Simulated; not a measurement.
# LaCoO3, mode at q = (-0.5, -0.5, -0.5) of 223.0i cm⁻¹, pattern of space group no. 167: energy from the parent against largest atomic shift, fitted and tested on a withheld row

System: LaCoO3, mode at q = (-0.5, -0.5, -0.5) of 223.0i cm⁻¹, pattern of space group no. 167, 2 La, 2 Co and 6 O in the cell. Cell as run: a = 5.322, b = 5.322, c = 5.322 Å, angles 90.0, 60.0, 60.0°, 10 atoms. From the study “LaCoO3 (Pm-3m): following an unstable mode”.

Method: DFT PBEsol, scalar-relativistic, plane waves, PAW; PAW set soft_1. Settings shared by all rows: cutoff 420 eV, Methfessel-Paxton occupations, smearing width 0.2 eV. Each path keeps the symmetry of its pattern, so a lower phase may lie along a pattern not tried. The q mesh stands for a supercell only 7.5 Å across, so branches between the solved wavevectors are rough. The phonon runs are without spin polarisation, although Co often carries a moment. Spin-orbit coupling is left out, which can matter for the heavy elements here.

Computed values, one withheld:

| largest atomic shift (Å) | energy from the parent (meV/atom) |
| --- | --- |
| 0 | 0.00 |
| 0.04 | -1.44 |
| 0.08 | -5.49 |
| 0.14 | -14.93 |
| 0.22 | -28.35 |
| 0.32 | ? |
| 0.45 | 26.70 |

Q: What energy from the parent should the row at largest atomic shift = 0.32 Å hold? Fit a suitable law to the other rows.

**Law.** Measured from the parent, where it is zero, the energy is expanded in even powers of the amplitude, as for a mode whose two signs are alike. In symbols, E = c2 u² + c4 u⁴ + c6 u⁶, with energy from the parent in meV/atom.

**Fit.** Least squares on 5 rows gives c2 = -892.16, c4 = 6733.85 and c6 = -8281.5.

| largest atomic shift (Å) | computed | fit | computed − fit |
| --- | --- | --- | --- |
| 0.04 | -1.44 | -1.410 | -0.030 |
| 0.08 | -5.49 | -5.436 | -0.054 |
| 0.14 | -14.93 | -14.962 | 0.032 |
| 0.22 | -28.35 | -28.345 | -0.005 |
| 0.45 | 26.70 | 26.700 | 0.000 |

The quadratic term is negative, so the parent is unstable along this mode; the fit's minimum lies at u = 0.278 Å, 32.6 meV/atom down.

**Prediction.** At largest atomic shift = 0.32 Å the law predicts -29.640 meV/atom. The computed value is -31.90 meV/atom, 2.260 below the prediction (7.6 % of it). The row lies between fitted rows, so this is an interpolation. The miss is 73 times the rms residual of the fit, 0.031.

So the prediction fails: the law follows the fitted rows but not this one.

Wall times in the study that this comes from, which may hold more runs than are used here (PBEsol, LaCoO3, cutoff 420 eV), all on 4 threads of Intel Xeon Platinum 8259CL at 2.50GHz (Skylake/Cascade Lake), shared host:

| run | atoms | k-mesh | q-mesh | runs | wall time |
| --- | --- | --- | --- | --- | --- |
| SCF | 5 | 6×6×6 | – | 1 | 1.9 s |
| cell relaxation | 5 | 6×6×6 | – | 1 | 5.9 s |
| cell relaxation | 5 | 10×10×10 | – | 1 | 12 s |
| cell relaxation | 5 | 12×12×12 | – | 1 | 15 s |
| DFPT phonons | 5 | 12×12×12 | – | 1 | 2.1 min |
| DFPT phonons | 5 | 12×12×12 | 2×2×2 | 3 | 8.5 to 10 min each |
| SCF | 5 | 12×12×12 | – | 2 | 4.9 to 5 s each |
| SCF | 10 | 10×10×10 | – | 15 | 11 to 24 s each |
| cell relaxation | 10 | 10×10×10 | – | 2 | 42 s to 2.6 min each |

[Hosts, paths, dates, database ids (printed as entryN), source tags and the programs' standing remarks are cut or masked in the printed files.]
